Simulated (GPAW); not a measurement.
## Core-hole calculation of the In K edge in CaIn (Pm-3m)

What does one-electron theory with a core hole give for the In K edge of CaIn (Pm-3m)?

Program: GPAW 26.7.0. Level of theory: X-ray absorption from dipole matrix elements to empty bands, plane-wave PAW LDA. Results are calculated unless marked as measured.

**1. Starting point**

Symmetry: Pm-3m, No. 221, cubic system. The conventional cell has a = 3.843 Å, b = 3.843 Å, c = 3.843 Å, α = 90.00°, β = 90.00°, γ = 90.00°. Nearest to In lie 8 Ca at 3.33 Å. Nearest to Ca lie 8 In at 3.33 Å. Farther neighbours are not listed.

Coordinates:

```cif
data_structure
_symmetry_space_group_name_H-M 'Pm-3m'
_symmetry_Int_Tables_number 221
_cell_length_a 3.8434
_cell_length_b 3.8434
_cell_length_c 3.8434
_cell_angle_alpha 90.000
_cell_angle_beta 90.000
_cell_angle_gamma 90.000
_cell_volume 56.77
loop_
_atom_site_label
_atom_site_type_symbol
_atom_site_symmetry_multiplicity
_atom_site_Wyckoff_symbol
_atom_site_fract_x
_atom_site_fract_y
_atom_site_fract_z
_atom_site_occupancy
In1 In 1 b 0.50000 0.50000 0.50000 1
Ca1 Ca 1 a 0.00000 0.00000 0.00000 1
```

**2. Ground state of the crystal**

A plain self-consistent run shows whether there is a gap, which decides the set-up of the core-hole run.

The input, scf.py:

```python
import numpy as np
from ase import Atoms
from ase.parallel import parprint, paropen
from gpaw import GPAW, PW, FermiDirac, Mixer, MixerDif, setup_paths
from gpaw.test import gen
setup_paths.insert(0, '.')
gen('In', name='nch1s', xcname='LDA', corehole=(1, 0, 0), write_xml=True)
from gpaw.mpi import world
world.barrier()

atoms = Atoms('InCa',
    cell=[[3.84336532, 0, 0],
     [0, 3.84336532, 0],
     [0, 0, 3.84336532]],
    scaled_positions=[[0.5, 0.5, 0.5],
     [0, 0, 0]],
    pbc=True)
atoms.calc = calc = GPAW(legacy_gpaw=True, mode=PW(430, force_complex_dtype=True), xc='LDA', setups={0: 'nch1s'},
    kpts={'size': (7, 7, 7), 'gamma': True}, occupations=FermiDirac(0.05),
    charge=0, mixer=Mixer(0.1, 5, 50), maxiter=150,
    convergence={'density': 0.0001, 'eigenstates': 1e-6}, txt='scf.txt')
energy = atoms.get_potential_energy() + calc.get_reference_energy()
ef = calc.get_fermi_level()
out = dict(energy=energy, fermi=ef, forces=atoms.get_forces().tolist())
parprint(f'all-electron energy {energy:.4f} eV, Fermi level {ef:.4f} eV')
ev = np.array([[calc.get_eigenvalues(k, s) for k in range(len(calc.get_ibz_k_points()))] for s in range(calc.get_number_of_spins())])
out['homo'], out['lumo'], out['counts'] = ev[ev < ef].max(), ev[ev > ef].min(), sorted(set((ev < ef).sum((0, 2)).tolist()))
out['filled'] = (ev[:, 0] < ef).sum(1).tolist()
import json
with paropen('out.json', 'w') as f:
    json.dump(out, f)
```

On the command line:

```bash
OMP_NUM_THREADS=1 mpirun -n 4 gpaw python scf.py
```

Numbers of over 12 decimals in the logs are rounded to 6 here.

The program printed:

```text
Input parameters:
  convergence: {density: 0.0001,
                eigenstates: 1e-06}
  kpts: {gamma: True,
         size: (7, 7, 7)}
  maxiter: 150
  mixer: {backend: pulay,
          beta: 0.1,
          method: separate,
          nmaxold: 5,
          weight: 50}
  mode: {ecut: 430.0,
         force_complex_dtype: True,
         name: pw}
  occupations: {fixmagmom: False,
                name: fermi-dirac,
                width: 0.05}
  setups: {0: nch1s}

Initialize ...

[... PAW data sets ...]

Reference energy: -178300.703276  # eV

Spin-paired calculation

[... convergence settings ...]
Symmetries present (total): 48
  [... symmetry matrices ...]

343 k-points: 7 x 7 x 7 Monkhorst-Pack grid
20 k-points in the irreducible part of the Brillouin zone
       k-points in crystal coordinates                weights
   0:     0.00000000    0.00000000    0.00000000          1/343
   1:     0.14285714    0.00000000    0.00000000          6/343
   2:     0.14285714    0.14285714    0.00000000         12/343
   3:     0.14285714    0.14285714    0.14285714          8/343
   4:     0.28571429    0.00000000    0.00000000          6/343
   5:     0.28571429    0.14285714    0.00000000         24/343
   6:     0.28571429    0.14285714    0.14285714         24/343
   7:     0.28571429    0.28571429    0.00000000         12/343
   8:     0.28571429    0.28571429    0.14285714         24/343
   9:     0.28571429    0.28571429    0.28571429          8/343
          ...
  19:     0.42857143    0.42857143    0.42857143          8/343

Wave functions: Plane wave expansion
  Cutoff energy: 430.000 eV
  Number of coefficients (min, max): 1127, 1189
  Pulay-stress correction: 0.000000 eV/Ang^3 (de/decut=0.000000)
  Using FFTW library
  Wavefunction extrapolation:
    Improved wavefunction reuse through dual PAW basis

Occupation numbers: Fermi-Dirac:
  width: 0.0500  # eV

Eigensolver
   Davidson(niter=2)

Densities:
  Coarse grid: 20*20*20 grid
  Fine grid: 40*40*40 grid
  Total Charge: 0.000000

Density mixing:
  Method: separate
  Backend: pulay
  Linear mixing parameter: 0.1
  old densities: 5
  Width of damping distribution: 1.1
  Damping of long wavelength oscillations: 50

[... Hamiltonian set-up ...]
Number of atoms: 2
Number of atomic orbitals: 14
Number of bands in calculation: 14
Number of valence electrons: 23
Bands to converge: occupied

... initialized

Initializing position-dependent things.

Density initialized from atomic densities
Creating initial wave functions:
  14 bands from LCAO basis set

Positions:
   0 In     1.921683    1.921683    1.921683    ( 0.0000,  0.0000,  0.0000)
   1 Ca     0.000000    0.000000    0.000000    ( 0.0000,  0.0000,  0.0000)

Unit cell:
           periodic     x           y           z      points  spacing
  1. axis:    yes    3.843365    0.000000    0.000000    20     0.1922
  2. axis:    yes    0.000000    3.843365    0.000000    20     0.1922
  3. axis:    yes    0.000000    0.000000    3.843365    20     0.1922

  Lengths:   3.843365   3.843365   3.843365
  Angles:   90.000000  90.000000  90.000000

Effective grid spacing dv^(1/3) = 0.1922

iter:   1    -6.584863
iter:   2    -6.793950   -0.86  -1.46
iter:   3    -6.808996   -1.60  -1.55
iter:   4    -6.790889   -2.25  -1.66
iter:   5    -6.798784   -2.44  -1.88
iter:   6    -6.789731c  -3.23  -2.62
iter:   7    -6.789263c  -4.34  -2.78
iter:   8    -6.789117c  -4.28  -2.99
iter:   9    -6.789134c  -5.11  -3.46
iter:  10    -6.789115c  -6.04c -3.66
iter:  11    -6.789117c  -5.68  -3.78
iter:  12    -6.789113c  -7.11c -4.20c

Converged after 12 iterations.

Dipole moment: (-0.000000, 0.000000, 0.000000) |e|*Ang

Energy contributions relative to reference atoms: (reference = -178300.703276)

Kinetic:         +7.304253
Potential:       -3.929707
External:        +0.000000
XC:              -9.862648
Entropy (-ST):   -0.011906
Local:           -0.295058
SIC:             +0.000000
--------------------------
Free energy:     -6.795066
Extrapolated:    -6.789113

Showing only first 2 kpts
 Kpt  Band  Eigenvalues  Occupancy
  0     9     -1.86541    2.00000
  0    10      8.48026    0.00000
  0    11      8.48026    0.00000
  0    12      8.48026    0.00000

  1     9     -1.64784    2.00000
  1    10      5.89170    0.00006
  1    11      8.07841    0.00000
  1    12      8.07841    0.00000

Fermi level: 5.36793

No gap
No difference between direct/indirect transitions

Forces in eV/Ang:
  0 In    0.00000    0.00000    0.00000
  1 Ca   -0.00000   -0.00000   -0.00000
Scalar-relativistic atomic LDA calculation for In (Indium, Z=49)
Core hole in 1s state (1s occupation: 2.0)
750 radial gridpoints.
|------------------------------------------------|
|------------------------------------------------|
[... the atom generator's iteration count ...]

Energy contributions:
-------------------------
Kinetic:    +6115.706985
XC:          -154.227029
Potential: -11835.281838
-------------------------
Total:      -5873.801881

state      eigenvalue         ekin         rmax
-----------------------------------------------
1s^2.0 : -1017.581163  1293.631098        0.019
2s^2.0 :  -152.446255   268.061049        0.109
2p^6.0 :  -137.031768   255.000706        0.087
3s^2.0 :   -28.909165    75.654698        0.316
3p^6.0 :   -23.842856    70.276235        0.309
3d^10.0:   -15.913640    63.755979        0.258
4s^2.0 :    -4.386138    20.023956        0.769
4p^6.0 :    -2.868927    16.821852        0.815
4d^10.0:    -0.688051    10.519707        0.931
5s^2.0 :    -0.311406     2.273089        2.145
5p^1.0 :    -0.099218     1.069591        2.831
-----------------------------------------------
(units: Bohr and Hartree)

Generating PAW setup
Kinetic energy of the core from tauc = 6169.397021903887
Cutoffs:
rc(s)=2.240
rc(p)=2.350
rc(d)=2.170
rc(vbar)=2.230
rc(comp)=2.150
rc(nct)=2.350

Kinetic energy of the core states: 6004.894149
Charge: 0.0
Core electrons: 36.0
Valence electrons: 13.0
Pseudo-core charge: 0.566428
Shape function alpha=2.163
Pseudo-electron charge 6.831912
state    eigenvalue         norm
--------------------------------
5s(2) :    -0.311406     1.087807
*s    :     0.688594
5p(1) :    -0.099218     1.008179
*p    :     0.900782
4d(10):    -0.688051     0.308169
*d    :     0.311949
--------------------------------

Diagonalizing with gridspacing h=0.050

state   all-electron     PAW
-------------------------------
5s:      -0.311406    -0.312130
5p:      -0.099218    -0.099945
4d:      -0.688051    -0.689005
*f:                    0.063553
-------------------------------
all-electron energy -178307.4924 eV, Fermi level 5.3679 eV
```

Run time: 5.1 s. Hardware: 4 MPI ranks of Intel Xeon Platinum 8375C at 2.90GHz (Ice Lake), shared host; peak memory 0.17 GiB.

The mesh shows no gap, so the system is treated as a metal and the core electron is put at the Fermi level (neutral cell).

**3. Spectrum without a core hole, In atom 1**

Without a hole the spectrum is the empty density of states of the right symmetry on the absorber, weighted by matrix elements. It needs only the small cell and serves as the baseline. The data set with a hole of occupation 0 only carries the core orbital.

The absorber has 8 Ca at 3.33 Å and 6 In at 3.84 Å (cube and octahedron, as in bcc, site symmetry m-3m).

The input, xas.py:

```python
import numpy as np
from ase import Atoms
from ase.parallel import parprint, paropen
from gpaw import GPAW, PW, FermiDirac, Mixer, MixerDif, setup_paths
from gpaw.test import gen
setup_paths.insert(0, '.')
gen('In', name='nch1s', xcname='LDA', corehole=(1, 0, 0), write_xml=True)
from gpaw.mpi import world
world.barrier()

atoms = Atoms('InCa',
    cell=[[3.84336532, 0, 0],
     [0, 3.84336532, 0],
     [0, 0, 3.84336532]],
    scaled_positions=[[0.5, 0.5, 0.5],
     [0, 0, 0]],
    pbc=True)
atoms.calc = calc = GPAW(legacy_gpaw=True, mode=PW(430, force_complex_dtype=True), xc='LDA', setups={0: 'nch1s'},
    kpts={'size': (9, 9, 9), 'gamma': True}, occupations=FermiDirac(0.1),
    charge=0, mixer=Mixer(0.1, 5, 50), maxiter=150,
    convergence={'density': 0.0001, 'eigenstates': 1e-6}, txt='scf.txt')
energy = atoms.get_potential_energy() + calc.get_reference_energy()
ef = calc.get_fermi_level()
out = dict(energy=energy, fermi=ef, forces=atoms.get_forces().tolist())
parprint(f'all-electron energy {energy:.4f} eV, Fermi level {ef:.4f} eV')
ev = np.array([[calc.get_eigenvalues(k, s) for k in range(len(calc.get_ibz_k_points()))] for s in range(calc.get_number_of_spins())])
out['homo'], out['lumo'], out['counts'] = ev[ev < ef].max(), ev[ev > ef].min(), sorted(set((ev < ef).sum((0, 2)).tolist()))
out['filled'] = (ev[:, 0] < ef).sum(1).tolist()

from ase.units import Ha
from gpaw.xas import dipole_matrix_elements
nb = int(calc.get_number_of_electrons() / 2) + 37
top = nb
nscf = calc.fixed_density(kpts={'size': (7, 7, 7), 'gamma': True},
    convergence={'eigenstates': 1.0}, txt='nscf.txt')
nscf.diagonalize_full_hamiltonian(nbands=nb)
cell = atoms.cell.array
ops = [cell.T @ U.T @ np.linalg.inv(cell.T) for U in nscf.wfs.kd.symmetry.op_scc]
E = np.arange(-25, 34, 0.1)
fwhm = np.interp(E, [4, 25], [7.91, 7.91])
Y, X, zero, highest = 0, 0, 1e9, 1e9
for spin in range(nscf.get_number_of_spins()):
    wfs = nscf.wfs
    mine = wfs.bd.get_slice()  # this rank's bands
    A = dipole_matrix_elements(wfs.setups[0])
    eps = np.zeros((wfs.kd.nibzkpts, nb))
    d = np.zeros((3, A.shape[1], wfs.kd.nibzkpts, nb), complex)
    for kpt in wfs.kpt_u:
        if kpt.s == spin and 0 in kpt.P_ani:
            eps[kpt.k, mine] = kpt.eps_n * Ha
            d[:, :, kpt.k, mine] = (kpt.weight * wfs.nspins / 2) ** 0.5 * np.inner(A, kpt.P_ani[0])
    world.sum(eps)
    world.sum(d)
    T = np.einsum('amkn,bmkn->abkn', d, d.conj()).real
    T = sum(np.einsum('ai,ijkn,bj->abkn', R, T, R) for R in ops) / len(ops)
    empty = eps > ef
    zero, highest = min(zero, eps[empty].min()), min(highest, eps[:, top - 1].min())
    lines = [(eps, T, empty)] if spin == 0 else lines + [(eps, T, empty)]
for eps, T, empty in lines:
    f = np.einsum('aakn->akn', T).reshape(3, -1)
    x = eps.ravel() - zero
    w = np.interp(x, E, fwhm) / 2.35482
    g = np.exp(-0.5 * ((E[:, None] - x) / w) ** 2) / (w * (2 * np.pi) ** 0.5)
    Y = Y + (f * empty.ravel()) @ g.T
    X = X + (f * ~empty.ravel()) @ g.T
out.update(E=E.round(2).tolist(), xas=Y.tolist(), xes=X.tolist(), zero=zero, valid=highest - zero, nk=len(eps), nb=nb)
for i in range(0, len(E), 10):
    parprint(f'{E[i]:7.2f}', *(f'{v:10.3e}' for v in Y[:, i]))
import json
with paropen('out.json', 'w') as f:
    json.dump(out, f)
```

On the command line:

```bash
OMP_NUM_THREADS=1 mpirun -n 4 gpaw python xas.py
```

The program printed:

```text
Input parameters:
  convergence: {density: 0.0001,
                eigenstates: 1e-06}
  kpts: {gamma: True,
         size: (9, 9, 9)}
  maxiter: 150
  mixer: {backend: pulay,
          beta: 0.1,
          method: separate,
          nmaxold: 5,
          weight: 50}
  mode: {ecut: 430.0,
         force_complex_dtype: True,
         name: pw}
  occupations: {fixmagmom: False,
                name: fermi-dirac,
[...]
*d    :     0.311949
--------------------------------

Diagonalizing with gridspacing h=0.050

state   all-electron     PAW
-------------------------------
5s:      -0.311406    -0.312130
5p:      -0.099218    -0.099945
4d:      -0.688051    -0.689005
*f:                    0.063553
-------------------------------
all-electron energy -178307.4636 eV, Fermi level 5.5698 eV
[...]
32.00  1.343e-08  1.343e-08  1.343e-08
  33.00  1.132e-08  1.132e-08  1.132e-08
[key lines of the parts left out:]
Converged after 12 iterations.
Dipole moment: (0.000000, 0.000000, -0.000000) |e|*Ang
Free energy:     -6.778236
Fermi level: 5.56981
```

The job ended after 19 s (4 MPI ranks; peak memory 0.33 GiB).

The In K spectrum, In atom 1, no core hole (energy from the lowest empty level; intensity scaled to a mean of 1 over the first 20 eV):

| E (eV) | intensity |
| --- | --- |
| -2.0 | 0.30 |
| -1.5 | 0.35 |
| -1.0 | 0.41 |
| -0.5 | 0.46 |
| 0.0 | 0.53 |
| 0.5 | 0.59 |
| 1.0 | 0.65 |
| 1.5 | 0.71 |
| 2.0 | 0.76 |
| 2.5 | 0.82 |
| 3.0 | 0.87 |
| 3.5 | 0.92 |
| 4.0 | 0.96 |
| 4.5 | 1.01 |
| 5.0 | 1.04 |
| 5.5 | 1.07 |
| 6.0 | 1.10 |
| 6.5 | 1.12 |
| 7.0 | 1.14 |
| 7.5 | 1.15 |
| 8.0 | 1.15 |
| 8.5 | 1.15 |
| 9.0 | 1.14 |
| 9.5 | 1.13 |
| 10.0 | 1.12 |
| 10.5 | 1.11 |
| 11.0 | 1.09 |
| 11.5 | 1.08 |
| 12.0 | 1.06 |
| 12.5 | 1.05 |
| 13.0 | 1.04 |
| 13.5 | 1.03 |
| 14.0 | 1.02 |
| 14.5 | 1.02 |
| 15.0 | 1.02 |
| 15.5 | 1.01 |
| 16.0 | 1.01 |
| 16.5 | 1.01 |
| 17.0 | 1.01 |
| 17.5 | 1.01 |
| 18.0 | 1.00 |
| 18.5 | 1.00 |
| 19.0 | 0.99 |
| 19.5 | 0.98 |
| 20.0 | 0.98 |
| 20.5 | 0.97 |
| 21.0 | 0.97 |
| 21.5 | 0.96 |
| 22.0 | 0.96 |
| 22.5 | 0.96 |
| 23.0 | 0.96 |
| 23.5 | 0.97 |
| 24.0 | 0.98 |
| 24.5 | 0.98 |
| 25.0 | 0.99 |
| 25.5 | 1.00 |
| 26.0 | 1.01 |
| 26.5 | 1.02 |
| 27.0 | 1.02 |
| 27.5 | 1.02 |
| 28.0 | 1.02 |
| 28.5 | 1.01 |
| 29.0 | 0.99 |
| 29.5 | 0.96 |
| 30.0 | 0.93 |

Main maxima below 27 eV (height): 8.2 eV (1.15). A K edge sees empty p states on the absorber.

The same matrix elements for filled bands give the In K emission of In atom 1 (ground-state approximation; energy from the lowest empty level, largest value 1):

| E (eV) | emission |
| --- | --- |
| -24.00 | 0.00 |
| -23.25 | 0.00 |
| -22.50 | 0.00 |
| -21.75 | 0.00 |
| -21.00 | 0.00 |
| -20.25 | 0.00 |
| -19.50 | 0.00 |
| -18.75 | 0.00 |
| -18.00 | 0.00 |
| -17.25 | 0.00 |
| -16.50 | 0.00 |
| -15.75 | 0.00 |
| -15.00 | 0.00 |
| -14.25 | 0.00 |
| -13.50 | 0.00 |
| -12.75 | 0.01 |
| -12.00 | 0.02 |
| -11.25 | 0.03 |
| -10.50 | 0.04 |
| -9.75 | 0.07 |
| -9.00 | 0.11 |
| -8.25 | 0.17 |
| -7.50 | 0.24 |
| -6.75 | 0.33 |
| -6.00 | 0.44 |
| -5.25 | 0.57 |
| -4.50 | 0.69 |
| -3.75 | 0.81 |
| -3.00 | 0.91 |
| -2.25 | 0.98 |
| -1.50 | 1.00 |
| -0.75 | 0.98 |
| 0.00 | 0.91 |
| 0.75 | 0.81 |
| 1.50 | 0.69 |
| 2.25 | 0.56 |
| 3.00 | 0.43 |

Emission maxima: -1.4 eV (1.00).

**4. Supercell without a hole, the energy reference**

The photon energy needs a difference of total energies, so the cell and mesh of the coming hole run are first run without a hole.

Changes to scf.py since step 2:

```diff
@@ -10,11 +10,13 @@
 
-atoms = Atoms('InCa',
-    cell=[[3.84336532, 0, 0],
-     [0, 3.84336532, 0],
-     [0, 0, 3.84336532]],
-    scaled_positions=[[0.5, 0.5, 0.5],
-     [0, 0, 0]],
+atoms = Atoms('In2Ca2',
+    cell=[[3.84336532, 0, 3.84336532],
+     [0, 3.84336532, 3.84336532],
+     [-3.84336532, -3.84336532, 0]],
+    scaled_positions=[[0.25, 0.25, 0.75],
+     [0.75, 0.75, 0.25],
+     [0, 0, 0],
+     [0.5, 0.5, 0.5]],
     pbc=True)
 atoms.calc = calc = GPAW(legacy_gpaw=True, mode=PW(430, force_complex_dtype=True), xc='LDA', setups={0: 'nch1s'},
-    kpts={'size': (7, 7, 7), 'gamma': True}, occupations=FermiDirac(0.05),
+    kpts={'size': (6, 6, 6), 'gamma': True}, occupations=FermiDirac(0.1),
     charge=0, mixer=Mixer(0.1, 5, 50), maxiter=150,
```

On the command line:

```bash
OMP_NUM_THREADS=1 mpirun -n 4 gpaw python scf.py
```

The program printed:

```text
Input parameters:
  convergence: {density: 0.0001,
                eigenstates: 1e-06}
  kpts: {gamma: True,
         size: (6, 6, 6)}
  maxiter: 150
  mixer: {backend: pulay,
          beta: 0.1,
          method: separate,
          nmaxold: 5,
          weight: 50}
  mode: {ecut: 430.0,
         force_complex_dtype: True,
         name: pw}
  occupations: {fixmagmom: False,
                name: fermi-dirac,
[...]
*s    :     0.688594
5p(1) :    -0.099218     1.008179
*p    :     0.900782
4d(10):    -0.688051     0.308169
*d    :     0.311949
--------------------------------

Diagonalizing with gridspacing h=0.050

state   all-electron     PAW
-------------------------------
5s:      -0.311406    -0.312130
5p:      -0.099218    -0.099945
4d:      -0.688051    -0.689005
*f:                    0.063553
-------------------------------
all-electron energy -356614.9325 eV, Fermi level 5.5688 eV
[key lines of the parts left out:]
Converged after 16 iterations.
Dipole moment: (0.000000, 0.000000, 0.000000) |e|*Ang
Free energy:    -13.560746
Fermi level: 5.56883
```

The job ended after 9.4 s (4 MPI ranks; peak memory 0.2 GiB; 37 s of CPU time).

Reference energy: -356614.932 eV with the cores included.

(Continued in part 2 of 2.)

[Banner, clock and machine lines of the logs are left out without a mark of their own.]

[Logs are printed without paths, hosts, clocks, repeated set-up lines and the standing remarks that a program may print on its own settings, such as how far it seeks lower states.]

[Hosts, paths, dates, database ids (printed as entryN), source tags and the programs' standing remarks are cut or masked in the printed files.]

[Lists of maxima count a maximum above −3 eV only where it reaches 4 % of the highest in the window and stands out from its surroundings by 2 % of it (1.5 % where it reaches 55 %); shoulders and weaker maxima are passed over, and of the rest the first, up to two pre-edge ones and the few strongest are named.]
